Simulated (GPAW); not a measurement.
**Magnetic state of CeB2C2 from several starts**

Wanted: the moments of CeB2C2 and the energy of each order that was tried.

Calculated with GPAW 26.7.0; PBE with U = 6 eV on Ce f; plane waves with GPAW's PAW setups, scalar-relativistic.

Report form: the programs' logs are mostly left out.

**1. Set-up**

Symmetry: P4/mbm, No. 127, tetragonal system. The conventional cell has a = 5.396 Å, b = 5.396 Å, c = 3.844 Å, α = 90.00°, β = 90.00°, γ = 90.00°. Nearest to Ce lie 8 C at 2.79 Å and 8 B at 2.84 Å. Nearest to B lie 3 C at 1.53 to 1.62 Å and 1 B at 2.12 Å and 4 Ce at 2.84 Å. Nearest to C lie 3 B at 1.53 to 1.62 Å and 1 C at 2.44 Å and 4 Ce at 2.79 Å. Farther neighbours are not listed.

**2. Start 1: ferro ++**

The parallel start comes first: it fits the smallest cell, keeps the most symmetry and shows whether parallel moments form. A Hubbard term is added for the open shell, at a value in common use.

Contents of order1.py:

```python
import json
import numpy as np
from ase import Atoms
from ase.parallel import paropen, parprint
from gpaw import GPAW

atoms = Atoms(['Ce', 'Ce', 'B', 'B', 'B', 'B', 'C', 'C', 'C', 'C'],
    cell=[[5.3958, 0.0, 0.0],
         [0.0, 5.3958, 0.0],
         [0.0, 0.0, 3.8442]],
    scaled_positions=[[0.0, 0.0, 0.0],
         [0.5, 0.5, 0.0],
         [0.361, 0.861, 0.5],
         [0.139, 0.361, 0.5],
         [0.639, 0.139, 0.5],
         [0.861, 0.639, 0.5],
         [0.16, 0.66, 0.5],
         [0.34, 0.16, 0.5],
         [0.84, 0.34, 0.5],
         [0.66, 0.84, 0.5]],
    pbc=True,
    magmoms=[1.0, 1.0, 0.0, 0.0, 0.0, 0.0, 0.0, 0.0, 0.0, 0.0])
atoms.calc = GPAW(mode={'name': 'pw', 'ecut': 700},
    xc='PBE',
    kpts={'size': (6, 6, 10), 'gamma': True},
    occupations={'name': 'fermi-dirac', 'width': 0.1},
    convergence={'density': 1e-05, 'energy': 1e-05},
    maxiter=200,
    setups={'Ce': ':f,6.0'},
    txt='order1.txt')
e = atoms.get_potential_energy(force_consistent=True)
res = {'free_energy': e, 'energy_sigma0': atoms.get_potential_energy(), 'fermi_energy': atoms.calc.get_fermi_level()}
res['moments'] = atoms.get_magnetic_moments().tolist()
res['total'] = atoms.get_magnetic_moment()
parprint('site moments (muB):', np.round(res['moments'], 3))
parprint(f"total moment: {res['total']:.3f} muB")
parprint(f'free energy: {e:.6f} eV')
atoms.calc.write('order1.gpw')
with paropen('results.json', 'w') as f:
    json.dump(res, f)
```

Started as:

```console
OMP_NUM_THREADS=1 mpirun -n 2 gpaw python order1.py > order1.log
```

Wall time 7 min (2 MPI ranks of Arm Neoverse V2, shared host); peak memory 1 GiB.

Spin moment in the augmentation sphere by atom:

```
atom  spin moment in the augmentation sphere (μB)
 Ce1                                        0.947
 Ce2                                        0.947
  B3                                        0.000
  B4                                        0.000
  B5                                        0.000
  B6                                        0.000
  C7                                       -0.003
  C8                                       -0.003
  C9                                       -0.003
 C10                                       -0.003
```

Read from the output:

```yaml
magnetization: 2.093 μB
final_state: ferromagnetic
```

After 22 cycles the largest moment stands at 0.947 μB.

**3. Run 2 (antiferro +-)**

Reversing part of the moments tests the sign of the couplings between them.

order2.py is the script of step 2 with these lines changed:

```diff
@@ -21,3 +21,3 @@
     pbc=True,
-    magmoms=[1.0, 1.0, 0.0, 0.0, 0.0, 0.0, 0.0, 0.0, 0.0, 0.0])
+    magmoms=[1.0, -1.0, 0.0, 0.0, 0.0, 0.0, 0.0, 0.0, 0.0, 0.0])
 atoms.calc = GPAW(mode={'name': 'pw', 'ecut': 700},
@@ -29,3 +29,3 @@
     setups={'Ce': ':f,6.0'},
-    txt='order1.txt')
+    txt='order2.txt')
 e = atoms.get_potential_energy(force_consistent=True)
@@ -37,3 +37,3 @@
 parprint(f'free energy: {e:.6f} eV')
-atoms.calc.write('order1.gpw')
+atoms.calc.write('order2.gpw')
 with paropen('results.json', 'w') as f:
```

Started as:

```console
OMP_NUM_THREADS=1 mpirun -n 2 gpaw python order2.py > order2.log
```

Elapsed: 22 min, on 2 MPI ranks; peak memory 1 GiB.

The run was cut off at its time limit.

It was cut off while still iterating. More time helps where the residual falls; where it has stalled, the mixing must change.

**4. Order 3, typed as no spin polarisation**

This run holds no moments, which gives a state to set the others against.

nospin.py is the script of step 3 with these lines changed:

```diff
@@ -20,4 +20,3 @@
          [0.66, 0.84, 0.5]],
-    pbc=True,
-    magmoms=[1.0, -1.0, 0.0, 0.0, 0.0, 0.0, 0.0, 0.0, 0.0, 0.0])
+    pbc=True)
 atoms.calc = GPAW(mode={'name': 'pw', 'ecut': 700},
@@ -29,11 +28,7 @@
     setups={'Ce': ':f,6.0'},
-    txt='order2.txt')
+    txt='nospin.txt')
 e = atoms.get_potential_energy(force_consistent=True)
 res = {'free_energy': e, 'energy_sigma0': atoms.get_potential_energy(), 'fermi_energy': atoms.calc.get_fermi_level()}
-res['moments'] = atoms.get_magnetic_moments().tolist()
-res['total'] = atoms.get_magnetic_moment()
-parprint('site moments (muB):', np.round(res['moments'], 3))
-parprint(f"total moment: {res['total']:.3f} muB")
 parprint(f'free energy: {e:.6f} eV')
-atoms.calc.write('order2.gpw')
+atoms.calc.write('nospin.gpw')
 with paropen('results.json', 'w') as f:
```

Started as:

```console
OMP_NUM_THREADS=1 mpirun -n 2 gpaw python nospin.py > nospin.log
```

Elapsed: 7 min, on 2 MPI ranks; peak memory 0.78 GiB.

Numbers from this step:

- final state: non-magnetic (no spin polarisation)

It lies 937 meV a seeded atom over the first start.

**5. Energies of the orders**

These are free energies at a smearing of 0.1 eV, so its entropy term is in the differences. They are divided by the number of seeded atoms, so that cells of unlike size compare.

Orders:

```
               start    final state  typed order kept  energy over the lowest (meV a seeded atom)  largest site moment (μB)  net moment (μB a primitive cell)  mesh matched  CPU time (s)
            ferro ++  ferromagnetic               yes                                           0                    0.9467                             2.093           yes         836.1
no spin polarisation   non-magnetic                 -                                       937.2                         0                                 0           yes         841.6
```

**6. Outcome**

```
lower run                               : with moments
largest site moment                     : 0.947 μB
next state                              : non-magnetic, 937 meV a seeded atom higher
run without spin seeds, over the lowest : 937 meV a seeded atom
```

No opposed order could be compared. The parallel start holds moments up to 0.947 μB. 1 start gave no converged result and is missing from the ranking; a lower order may hide there. Under a U a spinless open shell is left with part-filled orbitals, which the U penalises, so its energy is no clean measure of what the moments gain. No antiferromagnetic order was obtained, so the session says nothing on how the moments order. Open f shells have many stationary orbital fillings, so the state need not be the lowest, and spin-only moments miss the orbital part.

[Logs and program files are shortened in this print: banners, set-up blocks, solver, clock and traceback lines can be left out without a mark of their own.]

[Logs are printed without paths, hosts, clocks, repeated set-up lines and the standing remarks that a program may print on its own settings, such as how far it seeks lower states.]

[Hosts, paths, dates, database ids (printed as entryN), source tags and the programs' standing remarks are cut or masked in the printed files.]

[Where a cell is said to come from a database of computed structures, the database is the Materials Project.]
